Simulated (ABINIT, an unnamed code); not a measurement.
# Ca3BiN (Pm-3m): one start, several treatments of the self-energy

How much does the gap of Ca3BiN (Pm-3m) depend on the approximation to the self-energy?

Main program and level: ABINIT 10.8.3; LDA and many-body steps on it, plane waves.

## Step 1: The structure

The structure is cubic, space group Pm-3m (No. 221). Conventional cell: a = 4.888 Å, b = 4.888 Å, c = 4.888 Å, α = 90.00°, β = 90.00°, γ = 90.00°. Nearest to Ca lie 2 N at 2.44 Å. Bi has 12 Ca at 3.46 Å nearest. Nearest to N lie 6 Ca at 2.44 Å. Farther neighbours and most contacts between anions are not listed.

The cell and positions come from the Crystallography Open Database and are kept as given unless a step says otherwise. Spin-orbit coupling is left out unless a step names it.

## Step 2: Empty states on the mesh, 2×2×2 mesh, 234 bands

This step: ABINIT 10.8.3; DFT, LDA, plane waves, norm-conserving pseudopotentials.

The sums over transitions need many empty states on a uniform mesh; this step solves for them.

Input file run.abi:

```
acell 3*1.0 Angstrom
rprim 
  4.888400000000 0.000000000000 0.000000000000
  0.000000000000 4.888400000000 0.000000000000
  0.000000000000 0.000000000000 4.888400000000
ntypat 3
znucl 20 83 7
natom 5
typat 1 1 1 2 3
xred 
  0.000000000000 0.500000000000 0.500000000000
  0.500000000000 0.000000000000 0.500000000000
  0.500000000000 0.500000000000 0.000000000000
  0.000000000000 0.000000000000 0.000000000000
  0.500000000000 0.500000000000 0.500000000000
pp_dirpath "pseudos"
pseudos "Ca.upf, Bi.upf, N.upf"
ecut 36
ngkpt 2 2 2
nshiftk 1
shiftk 0 0 0
kptopt 1
chksymbreak 0
iscf -2
irdden 1
istwfk *1
nband 234
nbdbuf 20
tolwfr 1e-09
nstep 60
prtvol 0
indata_prefix "in"
outdata_prefix "out"
tmpdata_prefix "tmp"
```

Run with:

```sh
$ OMP_NUM_THREADS=1 mpirun -n 4 abinit run.abi > log
```

Numbers of over 12 decimals in the logs are rounded to 6 here.

Output:

```text
.Version 10.8.3 of ABINIT. v10.8.2 released Aug 2026.

 Symmetries : space group Pm -3 m (#221); Bravais cP (primitive cubic)
[... echo of the input left out ...]
== DATASET  1 ==================================================================
-   mpi_nproc: 4, omp_nthreads: 1 (-1 if OMP is not activated)

--- !DatasetInfo
iteration_state: {dtset: 1, }
dimensions: {natom: 5, nkpt: 4, mband: 234, nsppol: 1, nspinor: 1, nspden: 1, mpw: 8217, }
cutoff_energies: {ecut:  36.0, pawecutdg:  -1.0, }
[...]
2.83838    2.83838    2.87471    2.87471    2.87472    2.87656    2.87656    2.87656
   2.88857    2.88857    2.88857    2.90618    2.90618    2.90619    2.93346    2.93474
   2.95899    2.95989
 prteigrs : prtvol=0 or 1, do not print more k-points.

== END DATASET(S) ==============================================================
================================================================================

 -outvars: echo values of variables after computation  --------
            nband         234
             nkpt           4
          spgroup         221
 [... the other variables as echoed above ...]

 Calculation completed.
```

Wall time 1.7 min (4 MPI ranks of Arm Neoverse V1, shared host); peak memory 0.55 GiB; 6.7 min of CPU time.

This step gave:

```
gap                                                           : 0.3369 eV
k of the valence top                                          : 0, 0, 0
k of the conduction bottom                                    : 0, 0, 0
least direct gap                                              : 0.3369 eV
k points computed                                             : 4
lowest point of the top converged band, above the valence top : 67.3221 eV
```

On this mesh the gap is 0.337 eV.

The density comes from a self-consistent run that is not shown.

## Step 3: Screening, 2×2×2 mesh, 102 bands, screening to 114.3 eV

The RPA dielectric matrix is built and inverted for each q.

This step: RPA screening on LDA, plane waves, norm-conserving pseudopotentials.

run.abi: that of step 2 with these lines changed.

```diff
@@ -23,10 +23,11 @@
 chksymbreak 0
-iscf -2
-irdden 1
 istwfk *1
-nband 234
-nbdbuf 20
-tolwfr 1e-09
-nstep 60
-prtvol 0
+occopt 1
+irdwfk 1
+optdriver 3
+nband 102
+ecuteps 4.2
+inclvkb 2
+awtr 1
+symchi 1
 indata_prefix "in"
```

Output:

```text
.Version 10.8.3 of ABINIT. v10.8.2 released Aug 2026.

 Symmetries : space group Pm -3 m (#221); Bravais cP (primitive cubic)
[... echo of the input left out ...]
== DATASET  1 ==================================================================
-   mpi_nproc: 4, omp_nthreads: 1 (-1 if OMP is not activated)

--- !DatasetInfo
iteration_state: {dtset: 1, }
dimensions: {natom: 5, nkpt: 4, mband: 102, nsppol: 1, nspinor: 1, nspden: 1, mpw: 8217, }
cutoff_energies: {ecut:  36.0, pawecutdg:  -1.0, }
electrons: {nelect:   5.00000000E+01, charge:   0.00000000E+00, occopt:   1.00000000E+00, tsmear:   1.00000000E-02, }

 SCREENING: Calculation of the susceptibility and dielectric matrices

 Based on a program developped by R.W. Godby, V. Olevano, G. Onida, and L. Reining.
 Incorporated in ABINIT by V. Olevano, G.-M. Rignanese, and M. Torrent.
.Using double precision arithmetic ; gwpc =  8

[... cell and pseudopotentials left out ...]
--------------------------------------------------------------------------------

 ==== K-mesh for the wavefunctions ====
 Number of points in the irreducible wedge :     4
[... list of points left out ...]
 Together with 48 symmetry operations and time-reversal symmetry
 yields     8 points in the full Brillouin Zone.

 ==== Q-mesh for the screening function ====
 Number of points in the irreducible wedge :     4
[... list of points left out ...]
 Together with 48 symmetry operations and time-reversal symmetry
 yields     8 points in the full Brillouin Zone.

 setmesh: FFT mesh size selected  =    36x   36x   36
          total number of points  =        46656

 vcoul_init : cutoff-mode = AUXILIARY_FUNCTION
 q-points for optical limit:   1
     1)      0.000010    0.000020    0.000030

- screening: taking advantage of time-reversal symmetry
- Maximum band index for partially occupied states nbvw = 25
- Remaining bands to be divided among processors   nbcw = 77
- Number of bands treated by each node ~19

 Number of electrons calculated from density =   50.0000; Expected =   50.0000
 average of density, n =  0.063427
 r_s =    1.5555
 omega_plasma =   24.2936 [eV]

 calculating chi0 at frequencies [eV] :
  1    0.000000E+00    0.000000E+00
  2    0.000000E+00    2.429362E+01

--------------------------------------------------------------------------------
  q-point number  1        q = ( 0.000000, 0.000000, 0.000000) [r.l.u.]
--------------------------------------------------------------------------------
[... chi0 elements left out ...]
 For q-point:  0.000010 0.000020 0.000030
  dielectric constant = 309.8948
  dielectric constant without local fields = 366.8765

  Average fulfillment of the sum rule on Im[epsilon] for q-point    1 :     53.51  [%]
[... wings left out ...]
  q-point number  2        q = ( 0.500000, 0.000000, 0.000000) [r.l.u.]
--------------------------------------------------------------------------------
[... chi0 elements left out ...]
  Average fulfillment of the sum rule on Im[epsilon] for q-point    2 :     62.12  [%]

 [... 2 further q-points ...]
```

Elapsed: 22 s, on 4 MPI ranks; peak memory 1.1 GiB.

Numbers from this step:

| Quantity | Value |
| --- | --- |
| ε∞ with local fields, on this mesh, along the program's q direction | 309.9 |
| the same without local fields | 366.9 |
| plasma frequency | 24.29 eV |
| plane waves in the screening matrix | 341 |

Local fields lower ε∞ by 16 %. The value itself is an artefact of the mesh, where one narrow direct gap carries too much weight.

## Step 4: G0W0, Godby-Needs plasmon pole

The self-energy is evaluated for the states that the input lists, and the levels follow from it, in one-shot runs by the linearised quasiparticle equation.

This step: G0W0 on LDA, plane waves, norm-conserving pseudopotentials.

run.abi: that of step 3 with these lines changed.

```diff
@@ -26,8 +26,15 @@
 irdwfk 1
-optdriver 3
+optdriver 4
 nband 102
+gwcalctyp 0
+ecutsigx 36
+symsigma 1
+nkptgw 1
+kptgw 
+  0.0000000000 0.0000000000 0.0000000000
+bdgw 
+  23 27
 ecuteps 4.2
-inclvkb 2
-awtr 1
-symchi 1
+irdscr 1
+ppmodel 1
 indata_prefix "in"
```

Output:

```text
.Version 10.8.3 of ABINIT. v10.8.2 released Aug 2026.

 Symmetries : space group Pm -3 m (#221); Bravais cP (primitive cubic)
[... echo of the input left out ...]
== DATASET  1 ==================================================================
-   mpi_nproc: 4, omp_nthreads: 1 (-1 if OMP is not activated)

--- !DatasetInfo
iteration_state: {dtset: 1, }
dimensions: {natom: 5, nkpt: 4, mband: 102, nsppol: 1, nspinor: 1, nspden: 1, mpw: 8217, }
cutoff_energies: {ecut:  36.0, pawecutdg:  -1.0, }
electrons: {nelect:   5.00000000E+01, charge:   0.00000000E+00, occopt:   1.00000000E+00, tsmear:   1.00000000E-02, }

 SIGMA: Calculation of the GW corrections

 Based on a program developped by R.W. Godby, V. Olevano, G. Onida, and L. Reining.
 Incorporated in ABINIT by V. Olevano, G.-M. Rignanese, and M. Torrent.
.Using double precision arithmetic ; gwpc =  8

[... cell and pseudopotentials left out ...]
--------------------------------------------------------------------------------

 ==== K-mesh for the wavefunctions ====
 Number of points in the irreducible wedge :     4
[... list of points left out ...]
 Together with 48 symmetry operations and time-reversal symmetry
 yields     8 points in the full Brillouin Zone.

 ==== Q-mesh for screening function ====
 Number of points in the irreducible wedge :     4
[... list of points left out ...]
 Together with 48 symmetry operations and time-reversal symmetry
 yields     8 points in the full Brillouin Zone.

 vcoul_init : cutoff-mode = AUXILIARY_FUNCTION
 q-points for optical limit:   1
     1)      0.000010    0.000020    0.000030
 setmesh: FFT mesh size selected  =    50x   50x   50
          total number of points  =       125000

 Number of electrons calculated from density =   50.0000; Expected =   50.0000
 average of density, n =  0.063427
 r_s =    1.5555
 omega_plasma =   24.2936 [eV]

 === KS Band Gaps ===
  >>>> For spin  1
   Minimum direct gap =   0.3368 [eV], located at k-point      :   0.0000  0.0000  0.0000
   Fundamental gap    =   0.3368 [eV], Top of valence bands at :   0.0000  0.0000  0.0000
                                       Bottom of conduction at :   0.0000  0.0000  0.0000
 SIGMA fundamental parameters:
 PLASMON POLE MODEL  1
 number of plane-waves for SigmaX                 8217
 number of plane-waves for SigmaC and W            341
 number of plane-waves for wavefunctions          8217
 number of bands                                   102
 number of independent spin polarizations            1
 number of spinorial components                      1
 number of k-points in IBZ                           4
 number of q-points in IBZ                           4
 number of symmetry operations                      48
 number of k-points in BZ                            8
 number of q-points in BZ                            8
 number of frequencies for dSigma/dE                 9
 frequency step for dSigma/dE [eV]                0.25
 number of omega for Sigma on real axis              0
 max omega for Sigma on real axis  [eV]           0.00
 zcut for avoiding poles [eV]                     0.10

 EPSILON^-1 parameters (SCR file):
 dimension of the eps^-1 matrix on file            341
 dimension of the eps^-1 matrix used               341
 number of plane-waves for wavefunctions          8217
 number of bands                                   102
 number of q-points in IBZ                           4
 number of frequencies                               2
 number of real frequencies                          1
 number of imag frequencies                          1

 matrix elements of self-energy operator (all in [eV])

 Perturbative Calculation

--- !SelfEnergy_ee
iteration_state: {dtset: 1, }
kpoint     : [   0.000,    0.000,    0.000, ]
spin       : 1
KS_gap     :    0.337
QP_gap     :    1.168
Delta_QP_KS:    0.832
data: !SigmaeeData |
     Band     E0 <VxcDFT>   SigX SigC(E0)      Z dSigC/dE  Sig(E)    E-E0       E
       23   6.020 -13.609 -16.157   2.694   0.776  -0.288 -13.496   0.113   6.133
       24   6.020 -13.609 -16.157   2.694   0.776  -0.288 -13.496   0.113   6.133
       25   6.020 -13.609 -16.157   2.694   0.776  -0.288 -13.496   0.113   6.133
       26   6.357 -10.000  -4.814  -4.007   0.802  -0.247  -9.055   0.945   7.302
       27   6.357 -10.000  -4.814  -4.007   0.802  -0.247  -9.055   0.945   7.302

== END DATASET(S) ==============================================================
================================================================================

 -outvars: echo values of variables after computation  --------
           etotal      0.0000000000E+00
            nband         102
             nkpt           4
          spgroup         221
 [... the other variables as echoed above ...]

 Calculation completed.
```

It took 6.8 s on 4 MPI ranks; peak memory 0.93 GiB.

This step gave:

- G0W0 gap on the points computed: 1.169 eV
- starting gap on the mesh: 0.3369 eV
- k of the valence top: 0, 0, 0
- k of the conduction bottom: 0, 0, 0
- Z at the valence top: 0.776
- Z at the conduction bottom: 0.802
- least direct G0W0 gap on the computed points: 1.169 eV

The gap on the mesh goes from 0.34 eV to 1.17 eV, a correction of +0.83 eV.

## Step 5: G0W0, Engel-Farid plasmon pole

run.abi: that of step 4 with these lines changed.

```diff
@@ -38,3 +38,3 @@
 irdscr 1
-ppmodel 1
+ppmodel 4
 indata_prefix "in"
```

Output:

```text
.Version 10.8.3 of ABINIT. v10.8.2 released Aug 2026.

 Symmetries : space group Pm -3 m (#221); Bravais cP (primitive cubic)
[... echo of the input left out ...]
== DATASET  1 ==================================================================
-   mpi_nproc: 4, omp_nthreads: 1 (-1 if OMP is not activated)

--- !DatasetInfo
iteration_state: {dtset: 1, }
dimensions: {natom: 5, nkpt: 4, mband: 102, nsppol: 1, nspinor: 1, nspden: 1, mpw: 8217, }
cutoff_energies: {ecut:  36.0, pawecutdg:  -1.0, }
electrons: {nelect:   5.00000000E+01, charge:   0.00000000E+00, occopt:   1.00000000E+00, tsmear:   1.00000000E-02, }

 SIGMA: Calculation of the GW corrections

 Based on a program developped by R.W. Godby, V. Olevano, G. Onida, and L. Reining.
 Incorporated in ABINIT by V. Olevano, G.-M. Rignanese, and M. Torrent.
.Using double precision arithmetic ; gwpc =  8

[... cell and pseudopotentials left out ...]
--------------------------------------------------------------------------------

 ==== K-mesh for the wavefunctions ====
 Number of points in the irreducible wedge :     4
[... list of points left out ...]
 Together with 48 symmetry operations and time-reversal symmetry
 yields     8 points in the full Brillouin Zone.

 ==== Q-mesh for screening function ====
 Number of points in the irreducible wedge :     4
[... list of points left out ...]
 Together with 48 symmetry operations and time-reversal symmetry
 yields     8 points in the full Brillouin Zone.

 vcoul_init : cutoff-mode = AUXILIARY_FUNCTION
 q-points for optical limit:   1
     1)      0.000010    0.000020    0.000030
 setmesh: FFT mesh size selected  =    50x   50x   50
          total number of points  =       125000

 Number of electrons calculated from density =   50.0000; Expected =   50.0000
[...]
number of q-points in IBZ                           4
 number of symmetry operations                      48
 number of k-points in BZ                            8
 number of q-points in BZ                            8
 number of frequencies for dSigma/dE                 9
 frequency step for dSigma/dE [eV]                0.25
 number of omega for Sigma on real axis              0
 max omega for Sigma on real axis  [eV]           0.00
 zcut for avoiding poles [eV]                     0.10

 EPSILON^-1 parameters (SCR file):
 dimension of the eps^-1 matrix on file            341
 dimension of the eps^-1 matrix used               341
 number of plane-waves for wavefunctions          8217
 number of bands                                   102
 number of q-points in IBZ                           4
 number of frequencies                               2
 number of real frequencies                          1
 number of imag frequencies                          1

 matrix elements of self-energy operator (all in [eV])

 Perturbative Calculation

--- !SelfEnergy_ee
iteration_state: {dtset: 1, }
kpoint     : [   0.000,    0.000,    0.000, ]
spin       : 1
KS_gap     :    0.337
QP_gap     :    1.144
Delta_QP_KS:    0.807
data: !SigmaeeData |
     Band     E0 <VxcDFT>   SigX SigC(E0)      Z dSigC/dE  Sig(E)    E-E0       E
       23   6.020 -13.609 -16.157   2.648   0.781  -0.280 -13.531   0.078   6.098
       24   6.020 -13.609 -16.157   2.648   0.781  -0.280 -13.531   0.078   6.098
       25   6.020 -13.609 -16.157   2.648   0.781  -0.280 -13.531   0.078   6.098
       26   6.357 -10.000  -4.814  -4.080   0.801  -0.249  -9.114   0.885   7.242
       27   6.357 -10.000  -4.814  -4.080   0.801  -0.249  -9.114   0.885   7.242

== END DATASET(S) ==============================================================
================================================================================

 -outvars: echo values of variables after computation  --------
           etotal      0.0000000000E+00
            nband         102
             nkpt           4
          spgroup         221
 [... the other variables as echoed above ...]

 Calculation completed.
```

The job ended after 5.5 s (4 MPI ranks; peak memory 0.48 GiB; 22 s of CPU time).

Numbers from this step:

* G0W0 gap on the points computed: 1.144 eV
* starting gap on the mesh: 0.3369 eV
* k of the valence top: 0, 0, 0
* k of the conduction bottom: 0, 0, 0
* Z at the valence top: 0.781
* Z at the conduction bottom: 0.801
* least direct G0W0 gap on the computed points: 1.144 eV

Against G0W0 in ABINIT (2×2×2 mesh, 102 bands, screening to 114.3 eV, Godby-Needs plasmon pole), the gap moves by −0.025 eV.

## Step 6: G0W0, von der Linden-Horsch plasmon pole

run.abi: that of step 5 with these lines changed.

```diff
@@ -38,3 +38,3 @@
 irdscr 1
-ppmodel 4
+ppmodel 3
 indata_prefix "in"
```

Output:

```text
.Version 10.8.3 of ABINIT. v10.8.2 released Aug 2026.

 Symmetries : space group Pm -3 m (#221); Bravais cP (primitive cubic)
[... echo of the input left out ...]
== DATASET  1 ==================================================================
-   mpi_nproc: 4, omp_nthreads: 1 (-1 if OMP is not activated)

--- !DatasetInfo
iteration_state: {dtset: 1, }
dimensions: {natom: 5, nkpt: 4, mband: 102, nsppol: 1, nspinor: 1, nspden: 1, mpw: 8217, }
cutoff_energies: {ecut:  36.0, pawecutdg:  -1.0, }
[...]
25   6.020 -13.609 -16.157   2.501   0.832  -0.201 -13.649  -0.039   5.981
       26   6.357 -10.000  -4.814  -4.346   0.856  -0.169  -9.281   0.719   7.075
       27   6.357 -10.000  -4.814  -4.346   0.856  -0.169  -9.281   0.719   7.075

== END DATASET(S) ==============================================================
================================================================================

 -outvars: echo values of variables after computation  --------
           etotal      0.0000000000E+00
            nband         102
             nkpt           4
          spgroup         221
 [... the other variables as echoed above ...]

 Calculation completed.
```

Wall time 5.5 s (4 MPI ranks); peak memory 0.48 GiB; 22 s of CPU time.

This step gave:

| Item | Value |
| --- | --- |
| G0W0 gap on the points computed | 1.094 eV |
| starting gap on the mesh | 0.3369 eV |
| k of the valence top | 0, 0, 0 |
| k of the conduction bottom | 0, 0, 0 |
| least direct G0W0 gap on the computed points | 1.094 eV |

Against G0W0 in ABINIT (2×2×2 mesh, 102 bands, screening to 114.3 eV, Godby-Needs plasmon pole), the gap moves by −0.075 eV.

[end of part 1 of 2]

[Paths, hosts, dates, memory and timing lines, banners, echoed tables and standing remarks are left out of the program output.]

[Logs are printed without paths, hosts, clocks, repeated set-up lines and the standing remarks that a program may print on its own settings, such as how far it seeks lower states.]

[Runs of the session that timed out or met a known fault of the program may be left out.]

[Hosts, paths, dates, database ids (printed as entryN), source tags and the programs' standing remarks are cut or masked in the printed files.]

[G0W0 gaps are taken among the corrected bands and points alone; a level outside them can change the order at an edge.]

[Where the unnamed code stands beside ABINIT at settings called matched, ABINIT's density can come from a denser mesh and the files from another edition; pairs whose starting gaps differed by over 0.03 eV were left out, so agreement reads better than it is.]
